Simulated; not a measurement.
# Charge state 0 of V_Rb in Rb2Ni3S4 (Fmmm)

How does the lattice of Rb2Ni3S4 (Fmmm) respond to V_Rb at charge 0, and which states lie at the filling edge? The model is a cell of 36 host atoms with 1 Rb taken out.

Calculated with an electronic-structure code; plane-wave PAW DFT, PBEsol; relaxation and single points of a defect supercell.

### 1. The structure

The cell holds 35 atoms: 7 Rb, 12 Ni and 16 S. Cell: a = 11.438 Å, b = 11.438 Å, c = 7.399 Å, α = 101.5°, β = 101.5°, γ = 118.9°. It derives from Rb2Ni3S4 (space group Fmmm). Nearest the centre at fractional (0.330, 0.330, 0.318): S7 at 3.36 Å, S5 at 3.36 Å, S16 at 3.42 Å, S25 at 3.42 Å, S23 at 3.42 Å, S14 at 3.42 Å, Ni3 at 3.59 Å, Ni12 at 3.59 Å.

As a file:

```xyz
35
Lattice="5.8096 9.8528 0.0000 5.8096 -9.8528 0.0000 -2.9048 0.0000 -6.8047" Properties=species:S:1:pos:R:3 pbc="T T T"
Rb    0.0000    0.0000   -4.6401
Ni    0.0000    0.0000    0.0000
Ni    1.4524    2.4632    0.0000
Ni    1.4524   -2.4632    0.0000
S     2.9048   -3.2741   -1.4204
S     0.0000   -3.2741   -5.3843
S     2.9048    3.2741   -1.4204
S     0.0000    3.2741   -5.3843
Rb    2.9048   -4.9264   -4.6401
Rb    5.8096   -4.9264   -2.1646
Ni    2.9048   -4.9264    0.0000
Ni    4.3572   -2.4632    0.0000
Ni    4.3572   -7.3896    0.0000
S     5.8096   -8.2005   -1.4204
S     2.9048   -8.2005   -5.3843
S     5.8096   -1.6523   -1.4204
S     2.9048   -1.6523   -5.3843
Rb    2.9048    4.9264   -4.6401
Rb    5.8096    4.9264   -2.1646
Ni    2.9048    4.9264    0.0000
Ni    4.3572    7.3896    0.0000
Ni    4.3572    2.4632    0.0000
S     5.8096    1.6523   -1.4204
S     2.9048    1.6523   -5.3843
S     5.8096    8.2005   -1.4204
S     2.9048    8.2005   -5.3843
Rb    5.8096    0.0000   -4.6401
Rb    8.7144    0.0000   -2.1646
Ni    5.8096    0.0000    0.0000
Ni    7.2620    2.4632    0.0000
Ni    7.2620   -2.4632    0.0000
S     8.7144   -3.2741   -1.4204
S     5.8096   -3.2741   -5.3843
S     8.7144    3.2741   -1.4204
S     5.8096    3.2741   -5.3843
```

The host's dielectric constants go in as inputs: (8.51, 8.48, 4.74) for the electrons alone, (11.03, 10.99, 8.53) with the ions, computed on the host (DFPT, PBEsol).

The cell's shortest repeat is 7.4 Å.

The total moment is held at 1 μB.

### 2. Geometry, PBEsol

Each atom starts 0.05 Å or so off its site in a random direction: a symmetric start keeps its symmetry, and would miss off-centre moves and Jahn–Teller distortions. Forces are taken at the zone centre alone. The electron count is odd, so at least one spin is unpaired; this run locks the moment at 1 μB.

Input file q0_M1.relax/input.yaml:

```yaml
crystal:
  lattice:
    - [2.90478861, 4.92638662, 0.0]
    - [2.90478861, -4.92638662, 0.0]
    - [-2.90478861, 0.0, -6.80468821]
  atoms:
    - { symbol: Rb, position: [0.34094938, 0.34094938, 0.68189876] }
    - { symbol: Rb, position: [0.65905062, 0.65905062, 0.31810124] }
    - { symbol: Ni, position: [0.0, 0.0, 0.0] }
    - { symbol: Ni, position: [0.5, 0.0, 0.0] }
    - { symbol: Ni, position: [0.0, 0.5, 0.0] }
    - { symbol: S, position: [0.27206653, 0.93666548, 0.20873202] }
    - { symbol: S, position: [0.06333452, 0.72793347, 0.79126798] }
    - { symbol: S, position: [0.93666548, 0.27206653, 0.20873202] }
    - { symbol: S, position: [0.72793347, 0.06333452, 0.79126798] }
  supercell: [2, 2, 1]
  defects: [{ vacancy: 1 }]
basis:
  ecutwfc: 420
  xc_grid: 2
hamiltonian:
  xc: pbesol
kpoints:
  mp_grid: { grid: [1, 1, 1] }
magnetization:
  spin_polarized: true
  initial_magnetization: 1
  spin_locking: { lock_magnetization: hard }
scf:
  occupations: { method: fixed }
  max_iter: 100
output:
  forces: true
  charged_corrections: { epsilon: [8.51, 8.48, 4.74], static_epsilon: [11.03, 10.99, 8.53] }
relax:
  f_tol: 0.01
  max_steps: 80
  random_displacement: { amplitude: 0.05, seed: 1151 }
checkpoint:
  write: "../q0_M1.relax.run"
  compress: false
  write_wavefunctions: true
  write_every: 100000
```

Command:

```
> dft run input.yaml --threads 4 --pin off --max-ram 6594MiB --backend cpu --events-out ev --progress --plain --runs-dir out
```

Numbers of over 12 decimals in the logs are rounded to 6 here.

Log:

```text
[... repeated set-up lines and file paths are left out, and long positions are rounded to six places ...]
Engine: dft, aarch64-unknown-linux-gnu
Pseudopotentials: kind: paw
Pseudopotential: Rb, paw, valence charge 9, recommended cutoff 420 eV (normal), Rb.paw
Pseudopotential: Ni, paw, valence charge 18, recommended cutoff 420 eV (normal), Ni.paw
Pseudopotential: S, paw, valence charge 6, recommended cutoff 420 eV (normal), S.paw
Functional definition: PBEsol
  exchange = pbesol_x
  correlation = pbesol_c
Crystal: 35 atoms, lattice volume = 779.007 Å³
Basis set: ecut = 420 eV, 15247 PW (Γ), exchange–correlation on 160×160×100 points (8 copies of the dense FFT grid, shifted against one another)
Bands: 226, of which v1, the nominal top of the filled ones, is band 188 counted from 1 (187 counted from 0)
Symmetry: 1 space group operations
k-points: 1
Non-local potential: Rb, projectors of the file, l = 0: 3, l = 1: 2, l = 2: 2
Non-local potential: Ni, projectors of the file, l = 0: 3, l = 1: 2, l = 2: 3, l = 3: 1
Non-local potential: S, projectors of the file, l = 0: 2, l = 1: 2, l = 2: 2
PAW form: soft (Blöchl's): semilocal exchange-correlation on the pseudo side does not see the compensation charge
PAW frozen core: Rb, regenerated for the run's functional, and the local potential with it (the file was generated under x = pbe(κ = 0.804, μ = 0.219515), c = pbe(β = 0.066725))
PAW frozen core: Ni, regenerated for the run's functional, and the local potential with it (the file was generated under x = pbe(κ = 0.804, μ = 0.219515), c = pbe(β = 0.066725))
PAW frozen core: S, regenerated for the run's functional, and the local potential with it (the file was generated under x = pbe(κ = 0.804, μ = 0.219515), c = pbe(β = 0.066725))
PAW one-centre angular grid: Rb, 110 points (default); XC on 64 Gauss nodes
PAW one-centre angular grid: Ni, 590 points (default); XC on 64 Gauss nodes
PAW one-centre angular grid: S, 110 points (default); XC on 64 Gauss nodes
Initial density: superposition of atomic densities (chi_scale 0.1, normalization cell, long waves kept (reshape's long-wave potential 0.18 eV rms))
Starting moments: Σ|m| = 1 μB on 35 of 35 sites
Initial wavefunctions: pseudopotential atomic-orbital guess
Functional: x = pbesol(κ = 0.804, μ = 0.123457), c = pbesol(β = 0.046)
SCF iter   1: F=—  HF=-106377.765068 eV  |F-HF|=—  |Δ(HF+E_count)|=         —  Δρ=5.92e-2 (↑5.74e-2 ↓5.92e-2)  dr2=1.05e2  dr2_m=3.73e-2  M=1.000 μB ∫|m|=1.023 μB  β_m=0.30  ethr=3.10e-3  ⟨swp⟩=5.0  Hψ=1388  notcnv=0  defer=70
preconditioner: auto → Resta (q_TF=auto, 2.415 Å⁻¹)  ε∞=6.6  [insulator: Δε(μ)=0.004 eV  Ē_g=9.165 eV  n_scr=188 (ndim 8)  ℏωp=21.7 eV  f_vac=0.070  ε∞_Penn≈6.6]
spin=Collinear: Resta preconditioning applied to the charge; magnetization (m = ρ↑ − ρ↓) channel mixes plain (no charge-response kernel on spin).
[...]
SCF iter   7: F=—  HF=-106361.489114 eV  |F-HF|=—  |Δ(HF+E_count)|=   2.38e-2  Δρ=1.66e-2 (↑4.91e-3 ↓1.66e-2)  dr2=3.08e0  dr2_m=3.74e-1  M=1.000 μB ∫|m|=1.123 μB  β_m=0.29  ethr=7.35e-4  ⟨swp⟩=2.0  Hψ=493  notcnv=0  defer=67
SCF iter   8: F=—  HF=-106361.406419 eV  |F-HF|=—  |Δ(HF+E_count)|=   8.27e-2  Δρ=1.76e-2 (↑3.46e-3 ↓1.76e-2)  dr2=2.96e0  dr2_m=4.47e-1  M=1.000 μB ∫|m|=1.123 μB  β_m=0.26  ethr=7.35e-4  ⟨swp⟩=2.5  Hψ=413  notcnv=0  defer=64
SCF iter   9: F=—  HF=-106361.365345 eV  |F-HF|=—  |Δ(HF+E_count)|=   4.11e-2  Δρ=8.56e-3 (↑2.95e-3 ↓8.56e-3)  dr2=8.37e-1  dr2_m=9.66e-2  M=1.000 μB ∫|m|=1.116 μB  β_m=0.27  ethr=7.35e-4  ⟨swp⟩=2.5  Hψ=456  notcnv=0  defer=70
SCF iter  10: F=—  HF=-106361.361600 eV  |F-HF|=—  |Δ(HF+E_count)|=   3.75e-3  Δρ=1.22e-2 (↑2.39e-3 ↓1.22e-2)  dr2=1.46e0  dr2_m=2.35e-1  M=1.000 μB ∫|m|=1.150 μB  β_m=0.24  ethr=2.23e-4  ⟨swp⟩=2.5  Hψ=537  notcnv=0  defer=72
[...]
SCF iter  91: F=—  HF=-106361.335465 eV  |F-HF|=—  |Δ(HF+E_count)|=   3.26e-6  Δρ=1.80e-3 (↑1.46e-5 ↓1.80e-3)  dr2=2.45e-2  dr2_m=5.83e-3  M=1.000 μB ∫|m|=1.167 μB  β_m=0.00  ethr=4.98e-6  ⟨swp⟩=1.0  Hψ=391  notcnv=0  defer=61
SCF iter  92: F=—  HF=-106361.335472 eV  |F-HF|=—  |Δ(HF+E_count)|=   7.31e-6  Δρ=1.83e-3 (↑1.47e-5 ↓1.83e-3)  dr2=2.51e-2  dr2_m=5.99e-3  M=1.000 μB ∫|m|=1.167 μB  β_m=0.00  ethr=4.98e-6  ⟨swp⟩=1.0  Hψ=391  notcnv=0  defer=61
SCF iter  93: F=—  HF=-106361.335502 eV  |F-HF|=—  |Δ(HF+E_count)|=   2.93e-5  Δρ=2.20e-3 (↑1.27e-5 ↓2.20e-3)  dr2=3.51e-2  dr2_m=8.66e-3  M=1.000 μB ∫|m|=1.166 μB  β_m=0.00  ethr=4.98e-6  ⟨swp⟩=1.0  Hψ=391  notcnv=0  defer=61
SCF iter  94: F=—  HF=-106361.335510 eV  |F-HF|=—  |Δ(HF+E_count)|=   8.56e-6  Δρ=2.28e-3 (↑1.28e-5 ↓2.28e-3)  dr2=3.71e-2  dr2_m=9.27e-3  M=1.000 μB ∫|m|=1.166 μB  β_m=0.00  ethr=4.98e-6  ⟨swp⟩=1.0  Hψ=391  notcnv=0  defer=61
SCF iter  95: F=—  HF=-106361.335715 eV  |F-HF|=—  |Δ(HF+E_count)|=   2.05e-4  Δρ=1.13e-2 (↑2.39e-5 ↓1.13e-2)  dr2=9.73e-1  dr2_m=2.29e-1  M=1.000 μB ∫|m|=1.164 μB  β_m=0.00  ethr=4.98e-6  ⟨swp⟩=1.0  Hψ=391  notcnv=0  defer=61  recentre
SCF iter  96: F=—  HF=-106361.335499 eV  |F-HF|=—  |Δ(HF+E_count)|=   2.16e-4  Δρ=1.79e-3 (↑1.45e-5 ↓1.79e-3)  dr2=2.41e-2  dr2_m=5.75e-3  M=1.000 μB ∫|m|=1.167 μB  β_m=0.00  ethr=4.98e-6  ⟨swp⟩=1.0  Hψ=391  notcnv=0  defer=61
SCF iter  97: F=—  HF=-106361.335512 eV  |F-HF|=—  |Δ(HF+E_count)|=   1.31e-5  Δρ=1.14e-2 (↑1.48e-5 ↓1.14e-2)  dr2=9.78e-1  dr2_m=2.30e-1  M=1.000 μB ∫|m|=1.164 μB  β_m=0.00  ethr=4.98e-6  ⟨swp⟩=1.0  Hψ=391  notcnv=0  defer=61  recentre
SCF iter  98: F=—  HF=-106361.336519 eV  |F-HF|=—  |Δ(HF+E_count)|=   1.01e-3  Δρ=1.08e-2 (↑1.41e-5 ↓1.08e-2)  dr2=8.70e-1  dr2_m=2.07e-1  M=1.000 μB ∫|m|=1.162 μB  β_m=0.00  ethr=4.98e-6  ⟨swp⟩=1.0  Hψ=851  notcnv=0
SCF iter  99: F=—  HF=-106361.336506 eV  |F-HF|=—  |Δ(HF+E_count)|=   1.37e-5  Δρ=3.33e-3 (↑1.35e-5 ↓3.33e-3)  dr2=7.06e-2  dr2_m=1.98e-2  M=1.000 μB ∫|m|=1.163 μB  β_m=0.00  ethr=4.98e-6  ⟨swp⟩=1.0  Hψ=851  notcnv=0
SCF iter 100: F=—  HF=-106361.336539 eV  |F-HF|=—  |Δ(HF+E_count)|=   3.37e-5  Δρ=2.28e-3 (↑1.30e-5 ↓2.28e-3)  dr2=3.71e-2  dr2_m=9.25e-3  M=1.000 μB ∫|m|=1.166 μB  β_m=0.00  ethr=4.98e-6  ⟨swp⟩=1.0  Hψ=851  notcnv=0
Error: did not converge after 100 iterations: dr2 = 3.71e-2 (threshold 2.50e-6), under the density mixer `msr1`, which `scf.mixing.algorithm: auto` chose by the deck's other keys (a typed `msr1` with `scf.mixing.negative_modes: turned` turns such directions [...]
```

The job ended after 60 s (4 threads of Arm Neoverse V2, shared host; peak memory 1.2 GiB).

In the SCF lines HF is the Harris–Foulkes energy and dr2 the Hartree energy of the density residual, in eV; the loop may stop once dr2 is under the threshold and the program's other checks hold. Hψ counts applications of the Hamiltonian.

Residual by cycle:

cycle, log10 residual and a bar from the least value:
```
        1        2.0 ##############################
       10        0.2 ###############
       19        0.0 #############
       28        0.0 #############
       37       -0.7 ########
       46       -1.5 #
       55       -0.1 #############
       64       -0.2 ############
       73       -1.6 
       82        0.0 #############
       91       -1.6 
      100       -1.4 ##
```

No converged result was reached; the numbers in the log don't describe the system.

After 100 cycles the residual stands at 0.037, against 0.94 at cycle 51 and a least value of 0.019. The cap of 100 cycles in the input ended the loop.

The program's message: “Error: did not converge after 100 iterations: dr2 = 3.71e-2 (threshold 2.50e-6), under the density mixer `msr1`, which `scf.mixing.algorithm: auto` chose by the deck's other keys (a typed `msr1` with …”

(Part 1 of 3 ends here.)

[Logs are printed without paths, hosts, clocks, repeated set-up lines and the standing remarks that a program may print on its own settings, such as how far it seeks lower states.]

[Hosts, paths, dates, database ids (printed as entryN), source tags and the programs' standing remarks are cut or masked in the printed files.]

[A defect's name tells the site on which it was built; relaxed atoms can leave that site.]

[For some hosts the program warned that the k-mesh of the response run may be too coarse for force constants and the static dielectric constant; such warnings are not shown here.]
